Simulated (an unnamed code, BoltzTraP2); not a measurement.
## Carriers in AgCl

Wanted: the gap, valleys, effective masses and constant-relaxation-time transport of AgCl.

Program: the unnamed code. Level of theory: DFT LDA, scalar-relativistic, plane waves, PAW. Results are calculated unless marked as measured.

### Step 1. Starting point

It takes space group Pm-3m (No. 221, cubic). The conventional cell has a = 3.434 Å, b = 3.434 Å, c = 3.434 Å, α = 90.00°, β = 90.00°, γ = 90.00°. Ag has 8 Cl at 2.97 Å nearest. Nearest to Cl lie 8 Ag at 2.97 Å. Farther neighbours and most contacts between anions are not listed.

### Step 2. A first look on a coarse mesh

A cheap first run: it tells metal from semiconductor and sets the mesh and the occupations of what follows.

input.yaml reads:

```yaml
crystal:
  lattice:
    - [3.433973, 0.0, 0.0]
    - [0.0, 3.433973, 0.0]
    - [0.0, 0.0, 3.433973]
  atoms:
    - { symbol: Ag, position: [0.0, 0.0, 0.0] }
    - { symbol: Cl, position: [0.5, 0.5, 0.5] }
kpoints:
  mp_grid: { grid: [6, 6, 6] }
hamiltonian:
  xc: lda
scf:
  occupations: { method: gaussian, width: 0.1 }
output:
  forces: true
  stress: true
  eigenvalues: true
```

The run is started by

```sh
> dft run input.yaml --threads 2 --pin off --max-ram 5120MiB --backend cpu --events-out ev --progress --plain --runs-dir out
```

Numbers of over 12 decimals in the logs are rounded to 6 here.

The log of the run:

```text
Engine: dft, aarch64-unknown-linux-gnu
Pseudopotentials: kind: paw
Pseudopotential: Ag, paw, valence charge 19, recommended cutoff 420 eV (normal), Ag.paw
Pseudopotential: Cl, paw, valence charge 7, recommended cutoff 420 eV (normal), Cl.paw
Functional definition: SPW92
  exchange = slater_x
  correlation = pw_c
Crystal: 2 atoms, lattice volume = 40.494 Å³
Basis set: ecut = 420 eV, 751 PW (Γ)
Bands: 17, of which v1, the nominal top of the filled ones, is band 13 counted from 1 (12 counted from 0)
Symmetry: 48 space group operations
Space group: Pm-3m (ITA 221), of the structure as read, at distance tolerance 3.4e-5 Å
k-points: 20 of 216
Non-local potential: Ag, projectors of the file, l = 0: 3, l = 1: 2, l = 2: 2, l = 3: 1
Non-local potential: Cl, projectors of the file, l = 0: 2, l = 1: 2, l = 2: 2
PAW form: soft (Blöchl's): semilocal exchange-correlation on the pseudo side does not see the compensation charge
PAW frozen core: Ag, regenerated for the run's functional, and the local potential with it (the file was generated under x = pbe(κ = 0.804, μ = 0.219515), c = pbe(β = 0.066725))
PAW frozen core: Cl, regenerated for the run's functional, and the local potential with it (the file was generated under x = pbe(κ = 0.804, μ = 0.219515), c = pbe(β = 0.066725))
PAW one-centre angular grid: Ag, 590 points (default); XC on 64 Gauss nodes
PAW one-centre angular grid: Cl, 110 points (default); XC on 64 Gauss nodes
Initial density: superposition of atomic densities (neutral atoms: chi_scale 0, normalization atom), corrected by the library's trained network
Initial wavefunctions: pseudopotential atomic-orbital guess
Functional: x = slater, c = lda
SCF iter   1: F=—  HF=-8502.542133 eV  |F-HF|=—  |Δ(HF+E_count)|=         —  Δρ=1.11e-2  dr2=4.67e-2  ethr=1.77e-3  ⟨swp⟩=5.2  Hψ=1543  notcnv=0
preconditioner: auto → none  [insulator: Δε(μ)=0.142 eV  Ē_g=10.797 eV  σ=0.100 eV  W_gap=0.60  n_scr=6 (ndim 8)  ℏωp=24.8 eV  f_vac=0.000  D(μ)=0.14/eV (n_scr^D=0)  ε∞_Penn≈6.3]
SCF iter   2: F=—  HF=-8502.528237 eV  |F-HF|=—  |Δ(HF+E_count)|=   1.39e-2  Δρ=4.21e-3  dr2=3.11e-3  ethr=1.79e-4  ⟨swp⟩=2.1  Hψ=708  notcnv=0
SCF iter   3: F=—  HF=-8502.527221 eV  |F-HF|=—  |Δ(HF+E_count)|=   1.02e-3  Δρ=1.79e-3  dr2=6.25e-4  ethr=1.20e-5  ⟨swp⟩=2.0  Hψ=527  notcnv=0
SCF iter   4: F=—  HF=-8502.527087 eV  |F-HF|=—  |Δ(HF+E_count)|=   1.34e-4  Δρ=7.97e-4  dr2=2.60e-4  ethr=2.40e-6  ⟨swp⟩=2.0  Hψ=516  notcnv=0
SCF iter   5: F=—  HF=-8502.527001 eV  |F-HF|=—  |Δ(HF+E_count)|=   8.59e-5  Δρ=1.04e-4  dr2=4.12e-6  ethr=9.99e-7  ⟨swp⟩=2.5  Hψ=452  notcnv=0
SCF iter   6: F=—  HF=-8502.527011 eV  |F-HF|=—  |Δ(HF+E_count)|=   1.00e-5  Δρ=9.04e-6  dr2=1.96e-8  ethr=3.85e-10  ⟨swp⟩=4.0  Hψ=1682  notcnv=0
SCF iter   7: F=-8502.527011 eV  HF=-8502.527011 eV  |F-HF|=4.55e-11  |Δ(HF+E_count)|=   1.81e-9  Δρ=4.94e-7  dr2=6.52e-11  ethr=7.56e-11  ⟨swp⟩=1.6  Hψ=1005  notcnv=0
SCF 1 converged in 7 iterations: F = -8502.527011 eV  dr2 = 6.52e-11
  greatest PAW one-centre occupation: 1.002 electrons in one spin orbital (limit 2), on the Ag atom at site 0 (counted from 0), in its partial waves of l = 0
SCF converged after 7 iterations
Free energy (F): -8502.527011 eV
Harris-Foulkes:  -8502.527011 eV  (|F-HF|=4.55e-11)
Internal energy: -8502.526825 eV  (E = F + TS)
E sigma→0 (E₀):  -8502.526918 eV
Entropy (-TS):   -0.000185 eV (-0.093 meV/atom)
Fermi energy:    8.284900 eV
--- Per-component energies (eV) ---
  E_band       = -349.890643
  E_kinetic    = 686.947952
  E_local      = -3090.254631  (includes V_loc(G=0)·N_el)
  E_nonlocal   = 120.914546
  E_hartree    = 1350.313813
  E_xc         = -286.407541
  E_vxc        = -351.881471  (∫ρ·V_xc dr)
  E_paw        = -4398.700411  (= ΣΔE_a)
  E_vpaw       = -416.244689  (= ΣTr[D̂ρ^β])
  E_aug_tail   = 0.000362  (compensation charges beyond the density's cutoff)
  E_ewald      = -2886.256214
  E_core_change = 0.915299  (= ΣΔE_core)
  E_smearing   = -0.000185  (= −TS)
  E_closure    = -0.000000  (closes the sum)
  Σ components = -8502.527011   (vs F -8502.527011, Δ=0.00e0)
--- Forces (eV/Å), atoms counted from 1 ---
  atom   1  Ag    -0.00000000     0.00000000     0.00000000
  atom   2  Cl     0.00000000     0.00000000     0.00000000
  max |Σ_I F_I| component: 1.97e-30 eV/Å
--- Stress (GPa, compression-positive) ---
       -7.563455       0.000000       0.000000
       -0.000000      -7.563455       0.000000
        0.000000       0.000000      -7.563455
  P = ⅓ Tr σ = -7.5635 GPa (-75.635 kbar)
--- Band table (eV; the first three rows and the last of 20) ---
  k-point 0: bands = [... 9 lower, 6.2719, 6.6052, 6.6052, 6.6052, 8.3944, 17.2906, 17.2906, 21.4625]
  k-point 1: bands = [... 9 lower, 6.0627, 6.2847, 7.1973, 7.1973, 9.5726, 17.1795, 17.2800, 20.1013]
  k-point 2: bands = [... 9 lower, 6.3105, 6.3985, 7.8428, 7.8428, 11.1782, 15.3940, 17.2553, 18.4609]
  k-point 19: bands = [... 9 lower, 6.5993, 7.9310, 7.9310, 7.9310, 12.6281, 12.6281, 12.6281, 14.5154]
```

The job ended after 1 s (2 threads of Arm Neoverse V2, shared host; peak memory 0.26 GiB; 1.4 s of CPU time).

Reading the cycles: dr2 is the Hartree energy of the density residual (eV), the measure of convergence; HF is the Harris–Foulkes estimate of the energy, which meets the free energy F at convergence.

A gap read on the k-mesh alone can miss the band edges.

Numbers from this step:

```yaml
free_energy: -8502.5270 eV
energy_at_zero_smearing: -8502.5269 eV
pressure: -7.563 GPa
energy_per_atom: -4251.2635 eV
volume_per_atom: 20.25 Å³
vbm_k: 0, 0, -0.5
cbm_k: 0, 0, 0
gap_on_the_ground_state_mesh: 0.2740 eV
direct_gap_on_the_ground_state_mesh: 1.789 eV
```

The cell starts stretched (-7.6 GPa), and the mesh shows a gap of 0.27 eV.

### Step 3. Relaxing the structure, k-mesh 10×10×10, smearing width 0.01 eV

Gaps and masses hang on the geometry, which is therefore relaxed at this level first.

input.yaml, the sections that differ from step 2:

```yaml
kpoints:
  mp_grid: { grid: [10, 10, 10] }
scf:
  occupations: { method: gaussian, width: 0.01 }
relax:
  adjacent_minimum: "off"
  f_tol: 0.005
  max_steps: 80
  cell: { stress_tol: 0.05 }
# crystal, hamiltonian, output: as in step 2
```

The log of the run:

```text
[...]
Crystal: 2 atoms, lattice volume = 40.494 Å³
Basis set: ecut = 420 eV, 751 PW (Γ)
Bands: 17, of which v1, the nominal top of the filled ones, is band 13 counted from 1 (12 counted from 0)
Symmetry: 48 space group operations
[...]
k-points: 56 of 1000
[...]
SCF iter   1: F=—  HF=-8502.545058 eV  |F-HF|=—  |Δ(HF+E_count)|=         —  Δρ=1.10e-2  dr2=4.65e-2  ethr=1.77e-3  ⟨swp⟩=5.1  Hψ=4588  notcnv=0
[...]
SCF iter   7: F=-8502.529756 eV  HF=-8502.529756 eV  |F-HF|=5.46e-11  |Δ(HF+E_count)|=   6.85e-9  Δρ=5.03e-7  dr2=7.84e-11  ethr=1.35e-10  ⟨swp⟩=2.0  Hψ=3012  notcnv=0
SCF 1 converged in 7 iterations: F = -8502.529756 eV  dr2 = 7.84e-11
[...]
relax step   1: F+E_penalty+E_count = -8502.52975623 eV  Δ(F+E_penalty+E_count) = +0.000e0 eV  max|allowed force component| = 9.532e-31 eV/Å  Δτ_max = 0.0000 Å  P = -7.584 GPa  Ω = 40.494 Å³  (7 SCF iters, dr2 threshold 1.00e-7 eV, accepted)
Crystal: 2 atoms, lattice volume = 34.856 Å³
Basis set: ecut = 420 eV, 691 PW (Γ)
[...]
iter 1 solved again at ethr=2.04e-5 eV; its pass at ethr=3.10e-3 eV (dr2=5.31e-3 eV) is discarded
[...]
SCF iter   6: F=-8502.675139 eV  HF=-8502.675139 eV  |F-HF|=3.27e-10  |Δ(HF+E_count)|=   7.54e-8  Δρ=2.04e-6  dr2=6.78e-10  ethr=7.69e-10  ⟨swp⟩=4.2  Hψ=3282  notcnv=0
SCF 2 converged in 6 iterations: F = -8502.675139 eV  dr2 = 6.78e-10
relax step   2: F+E_penalty+E_count = -8502.67513894 eV  Δ(F+E_penalty+E_count) = -1.454e-1 eV  max|allowed force component| = 2.465e-30 eV/Å  Δτ_max = 0.0000 Å  P = +0.770 GPa  Ω = 34.856 Å³  energy of the carried Pulay correction = +5.159e-4 eV  (6 SCF iters, dr2 threshold 2.00e-7 eV, accepted)
Crystal: 2 atoms, lattice volume = 35.308 Å³
Basis set: ecut = 420 eV, 739 PW (Γ)
[...]
SCF iter   4: F=-8502.675795 eV  HF=-8502.675795 eV  |F-HF|=3.18e-9  |Δ(HF+E_count)|=   9.69e-7  Δρ=8.01e-6  dr2=9.62e-9  ethr=7.69e-10  ⟨swp⟩=3.5  Hψ=4184  notcnv=0
SCF 3 converged in 4 iterations: F = -8502.675795 eV  dr2 = 9.62e-9
relax step   3: F+E_penalty+E_count = -8502.67579498 eV  Δ(F+E_penalty+E_count) = -6.560e-4 eV  max|allowed force component| = 3.287e-31 eV/Å  Δτ_max = 0.0000 Å  P = -0.260 GPa  Ω = 35.308 Å³  energy of the carried Pulay correction = +4.716e-4 eV  (4 SCF iters, dr2 threshold 2.00e-7 eV, accepted)
[...]
relax step   4: F+E_penalty+E_count = -8502.67590189 eV  Δ(F+E_penalty+E_count) = -1.069e-4 eV  max|allowed force component| = 9.861e-31 eV/Å  Δτ_max = 0.0000 Å  P = -0.004 GPa  Ω = 35.193 Å³  energy of the carried Pulay correction = +4.829e-4 eV  (3 SCF iters, dr2 threshold 1.69e-7 eV, accepted)
[...]
SCF iter   6: F=-8502.675296 eV  HF=-8502.675296 eV  |F-HF|=3.64e-12  |Δ(HF+E_count)|=  1.82e-12  Δρ=7.61e-8  dr2=7.05e-13  ethr=1.00e-12  ⟨swp⟩=3.1  Hψ=4233  notcnv=0
SCF 5 converged in 6 iterations: F = -8502.675296 eV  dr2 = 7.05e-13
relax step   5: F+E_penalty+E_count = -8502.67529614 eV  Δ(F+E_penalty+E_count) = +6.058e-4 eV  max|allowed force component| = 8.217e-32 eV/Å  Δτ_max = 0.0000 Å  P = -0.002 GPa  Ω = 35.193 Å³  stress off target by 2.35e-3 GPa  SCF on the basis re-selected at this cell (its energy is not comparable with the rows above)  (6 SCF iters)
basis re-selected at this cell: Δ(F+E_penalty+E_count) = +6.058e-4 eV, ΔP = +0.002 GPa vs the last step (what re-selecting the basis moved, of the pressure what is left beyond the Pulay correction that the steps carried, after the strain that the cell walked since its last selection, with what the two solves' SCF thresholds leave and, on support functions, any second-order correction that the steps lacked; it is no m [...]
SCF converged after 6 iterations
Free energy (F): -8502.675296 eV
[...]
Internal energy: -8502.675296 eV  (E = F + TS)
E sigma→0 (E₀):  -8502.675296 eV
Fermi energy:    10.876538 eV
[...]
--- Stress (GPa, compression-positive) ---
       -0.002352      -0.000000      -0.000000
       -0.000000      -0.002352      -0.000000
       -0.000000      -0.000000      -0.002352
  P = ⅓ Tr σ = -0.0024 GPa (-0.024 kbar)
--- Band table (eV; the first three rows and the last of 56) ---
  k-point 0: bands = [... 9 lower, 8.4774, 8.6963, 8.6963, 8.6963, 11.0602, 19.6625, 19.6625, 25.1529]
  k-point 1: bands = [... 9 lower, 8.3031, 8.4845, 9.1415, 9.1415, 11.6546, 19.6269, 19.8079, 24.1191]
  k-point 2: bands = [... 9 lower, 8.2082, 8.5030, 9.6878, 9.6878, 12.6732, 19.5302, 19.8209, 22.6668]
  k-point 55: bands = [... 9 lower, 8.9236, 10.5030, 10.5030, 10.5030, 14.7062, 14.7062, 14.7062, 17.7954]
--- Relaxed structure (4 steps of the walk, 4 accepted, 1 SCFs on fresh bases) ---
  F+E_penalty+E_count = -8502.67529614 eV   max|allowed force component| = 8.217e-32 eV/Å   (the final SCF, on the basis selected at the relaxed cell)
  cell:  # Å, volume = 35.1931 Å³
    - [3.277069, 0, 0]
    - [0, 3.277069, 0.0]
    - [0, 0.0, 3.277069]
  atoms:
    - { symbol: Ag, position: [0, 0, 0] }
    - { symbol: Cl, position: [0.5, 0.5, 0.5] }
```

Elapsed: 4.8 s, on 2 threads; peak memory 0.32 GiB; 9.2 s of CPU time.

Relaxation path:

```csv
step,energy less that of the first step (eV),largest force component (eV/Å),pressure (GPa),volume (Å³)
1,0.0000,0.0000,-7.58,40.49
2,-0.1454,0.0000,0.77,34.86
3,-0.1460,0.0000,-0.26,35.31
4,-0.1461,0.0000,0.00,35.19
5*,-0.1455,0.0000,0.00,35.19
```

Relaxation steps marked * repeat the geometry before them on a plane-wave basis chosen anew for their cell, so energy and pressure can jump there.

The run keeps the 48 symmetry operations that it works with, so distortions that break them were not tested.

```csv
"conventional cell, symmetrised",before,after,change
a (Å),3.434,3.277,-4.6 %
b (Å),3.434,3.277,-4.6 %
c (Å),3.434,3.277,-4.6 %
volume (Å³/atom),20.25,17.60,-13.1 %
```

Final coordinates:

```xyz
2
Lattice="3.2771 0.0000 0.0000 0.0000 3.2771 0.0000 0.0000 0.0000 3.2771" Properties=species:S:1:pos:R:3 pbc="T T T"
Ag    0.0000    0.0000    0.0000
Cl    1.6385    1.6385    1.6385
```

This step gave:

| Item | Value |
| --- | --- |
| free energy | -8502.6753 eV |
| pressure | -0.002352 GPa |
| energy per atom | -4251.3376 eV |
| volume per atom | 17.60 Å³ |
| gap on the ground-state mesh | 0.3679 eV |
| direct gap on the ground-state mesh | 2.364 eV |

The relaxation ends with a pressure of 0.00 GPa.

### Step 4. Relaxing the structure, k-mesh 12×12×12, smearing width 0.02 eV

This relaxation starts from the cell in which the run before ended, with a plane-wave basis chosen for that cell.

input.yaml, the sections that differ from step 3:

```yaml
crystal:
  lattice:
    - [3.2770693797, 0.0, 0.0]
    - [0.0, 3.2770693797, 0.0]
    - [0.0, 0.0, 3.2770693797]
  atoms:
    - { symbol: Ag, position: [0.0, 0.0, 0.0] }
    - { symbol: Cl, position: [0.5, 0.5, 0.5] }
kpoints:
  mp_grid: { grid: [12, 12, 12] }
scf:
  occupations: { method: gaussian, width: 0.02 }
# hamiltonian, output, relax: as in step 3
```

The log of the run:

```text
[...]
Crystal: 2 atoms, lattice volume = 35.193 Å³
Basis set: ecut = 420 eV, 691 PW (Γ)
Bands: 17, of which v1, the nominal top of the filled ones, is band 13 counted from 1 (12 counted from 0)
Symmetry: 48 space group operations
[...]
k-points: 84 of 1728
[...]
k-point 83: bands = [... 9 lower, 8.9236, 10.5029, 10.5029, 10.5029, 14.7062, 14.7062, 14.7062, 17.7954]
--- Relaxed structure (1 steps of the walk, 1 accepted, 1 SCFs on fresh bases) ---
[...]
cell:  # Å, volume = 35.1931 Å³
    - [3.2770693797, 0.0, 0.0]
    - [0.0, 3.2770693797, 0.0]
    - [0.0, 0.0, 3.2770693797]
  atoms:
    - { symbol: Ag, position: [0.0, 0.0, 0.0] }
    - { symbol: Cl, position: [0.5, 0.5, 0.5] }
[key lines of the parts left out:]
SCF converged after 3 iterations
Free energy (F): -8502.675356 eV
Fermi energy:    10.877228 eV
P = ⅓ Tr σ = -0.0024 GPa (-0.024 kbar)
```

The job ended after 2.9 s (2 threads; peak memory 0.33 GiB).

Little changed from the start: no atom moved by 0.005 Å and no cell edge by 0.1 %.

This step gave:

```
free energy     : -8502.6754 eV
pressure        : -0.002371 GPa
energy per atom : -4251.3377 eV
```

### Step 5. Tighter thresholds

The runs that follow take small differences, which need a base closer to rest than an ordinary relaxation gives.

input.yaml, the sections that differ from step 4:

```yaml
scf:
  occupations: { method: fixed }
relax:
  adjacent_minimum: "off"
  f_tol: 0.001
  max_steps: 60
  cell: { stress_tol: 0.01 }
# crystal, kpoints, hamiltonian, output: as in step 4
```

The log of the run:

```text
[...]
Crystal: 2 atoms, lattice volume = 35.193 Å³
Basis set: ecut = 420 eV, 691 PW (Γ)
Bands: 17, of which v1, the nominal top of the filled ones, is band 13 counted from 1 (12 counted from 0)
Symmetry: 48 space group operations
[...]
k-points: 84 of 1728
[...]
k-point 83: bands = [... 9 lower, 8.9236, 10.5029, 10.5029, 10.5029, 14.7062, 14.7062, 14.7062, 17.7954]
--- Relaxed structure (1 steps of the walk, 1 accepted, 1 SCFs on fresh bases) ---
[...]
cell:  # Å, volume = 35.1931 Å³
    - [3.2770693797, 0.0, 0.0]
    - [0.0, 3.2770693797, 0.0]
    - [0.0, 0.0, 3.2770693797]
  atoms:
    - { symbol: Ag, position: [0.0, 0.0, 0.0] }
    - { symbol: Cl, position: [0.5, 0.5, 0.5] }
[key lines of the parts left out:]
SCF converged after 4 iterations
Free energy (F): -8502.675356 eV
Fermi energy:    10.692303 eV
P = ⅓ Tr σ = -0.0024 GPa (-0.024 kbar)
```

Wall time 2.9 s (2 threads); peak memory 0.33 GiB.

Little changed from the start: no atom moved by 0.005 Å and no cell edge by 0.1 %.

Numbers from this step:

```
pressure : -0.002364 GPa
```

### Step 6. Bands over the whole zone

A mesh of 20×20×20 points at fixed density shows where the extrema lie and feeds the interpolation.

input.yaml, the sections that differ from step 5:

```yaml
kpoints:
  mp_grid: { grid: [12, 12, 12] }
  band_path:
    path:
      - [[0.0, 0.0, 0.0], [0.0, 0.5, 0.0], [0.5, 0.5, 0.0], [0.0, 0.0, 0.0], [0.5, 0.5, 0.5], [0.0, 0.5, 0.0]]
      - [[0.5, 0.5, 0.5], [0.5, 0.5, 0.0]]
    npoints: 8
scf:
  occupations: { method: gaussian, width: 0.01 }
  n_extra_bands: 8
output:
  eigenvalues: true
  boltztrap: { nscf_kmesh: [20, 20, 20] }
checkpoint:
  read: start.run
  write: ck
  compress: false
  write_wavefunctions: false
  write_every: 100000
# crystal, hamiltonian: as in step 5
# relax: removed
```

The log of the run:

```text
[...]
Crystal: 2 atoms, lattice volume = 35.193 Å³
Basis set: ecut = 420 eV, 691 PW (Γ)
Bands: 21, of which v1, the nominal top of the filled ones, is band 13 counted from 1 (12 counted from 0)
Symmetry: 48 space group operations
[...]
k-points: 84 of 1728
[...]
SCF iter   2: F=-8502.675356 eV  HF=-8502.675356 eV  |F-HF|=3.64e-12  |Δ(HF+E_count)|=  2.36e-11  Δρ=1.31e-7  dr2=5.11e-12  ethr=1.00e-12  ⟨swp⟩=4.3  Hψ=5385  notcnv=0
SCF 1 converged in 2 iterations: F = -8502.675356 eV  dr2 = 5.11e-12
[...]
NSCF: frozen V_eff on 50 k-points
[...]
SCF converged after 2 iterations
Free energy (F): -8502.675356 eV
[...]
Internal energy: -8502.675356 eV  (E = F + TS)
E sigma→0 (E₀):  -8502.675356 eV
Fermi energy:    10.876502 eV
[...]
--- Band table (eV; the first three rows and the last of 84) ---
  k-point 0: bands = [... 9 lower, 8.4775, 8.6962, 8.6962, 8.6962, 11.0602, 19.6624, 19.6624, 25.1529, ... 4 higher]
  k-point 1: bands = [... 9 lower, 8.3835, 8.4824, 9.0512, 9.0512, 11.5002, 19.6375, 19.7704, 24.3593, ... 4 higher]
  k-point 2: bands = [... 9 lower, 8.1687, 8.4960, 9.5070, 9.5070, 12.3298, 19.5678, 19.8922, 23.1387, ... 4 higher]
  k-point 83: bands = [... 9 lower, 8.9236, 10.5029, 10.5029, 10.5029, 14.7062, 14.7062, 14.7062, 17.7954, ... 4 higher]
```

The job ended after 4.2 s (2 threads; peak memory 0.33 GiB; 8.1 s of CPU time).

Electronic bands along the path, in eV, zero at the Fermi level of the run; v1 is the highest filled band, c1 the lowest empty one:

```csv
point,v4,v3,v2,v1,c1,c2,c3
Γ,-2.40,-2.18,-2.18,-2.18,0.18,8.79,8.79
halfway,-2.54,-2.36,-0.93,-0.93,2.30,8.59,8.62
X,-2.32,-1.92,-0.18,-0.18,4.50,5.80,8.37
halfway,-2.58,-1.97,-1.84,-0.66,3.71,6.62,9.61
M,-2.81,-2.73,-1.98,-1.36,2.22,9.06,9.06
halfway,-2.60,-2.13,-2.10,-0.73,3.69,7.45,9.57
Γ,-2.40,-2.18,-2.18,-2.18,0.18,8.79,8.79
halfway,-2.86,-2.52,-1.16,-1.16,3.77,8.03,8.03
R,-1.95,-0.37,-0.37,-0.37,3.83,3.83,3.83
halfway,-2.65,-2.53,-1.77,-0.36,3.75,6.40,6.66
X,-2.32,-1.92,-0.18,-0.18,4.50,5.80,8.37
jump to R,-1.95,-0.37,-0.37,-0.37,3.83,3.83,3.83
halfway,-1.97,-1.70,-1.70,-0.64,2.67,6.12,6.12
M,-2.81,-2.73,-1.98,-1.36,2.22,9.06,9.06
```

The electronic bands as a text plot (rows in eV, shown from -6.5 to 3.8 only):

```
    3.6 |     +     +      +++        +++++++++++++++     +
    3.2 |                 +                                +
    2.8 |    +       +        +                             ++
    2.3 |   +         ++++           +                        +++
    1.9 |                      +
    1.5 |  +
    1.0 | +                        ++
    0.6 |+                      ++
    0.2 |                         +
   -0.3 |     ******                          **************
   -0.7 |    *    * *      ***             ***  *       * *****
   -1.1 |  **      * ** ***   **        ***      *          *  **
   -1.6 | *            *             ***          *** **     *
   -2.0 |*    **************************   ********* ************
   -2.4 |*************  *************   *****    *********  *  *
   -2.9 | **         *******   ***   *****          *        ** *
   -3.3 |  ** ******************   **                *****     **
   -3.7 |***********           *******              *   **    *
   -4.2 | *        **       ****      *****       **  **
   -4.6 |  *         *******  *         **          **       *
   -5.0 |   *        ** *** **            ***    ***        * ***
   -5.5 |                  *               **********     ****
   -5.9 |    *      *                                *
   -6.3 |     ******                                  ****
         Γ      X      M          Γ            R        X|R     M
```

On this path the gap is indirect, 0.37 eV, with the valence top at X and the conduction bottom at Γ. The least direct gap is 2.36 eV.

(Continued in part 2 of 2.)

[Launcher and loader lines and one remark on files are left out of these logs.]

[Logs are printed without paths, hosts, clocks, repeated set-up lines and the standing remarks that a program may print on its own settings, such as how far it seeks lower states.]

[Hosts, paths, dates, database ids (printed as entryN), source tags and the programs' standing remarks are cut or masked in the printed files.]
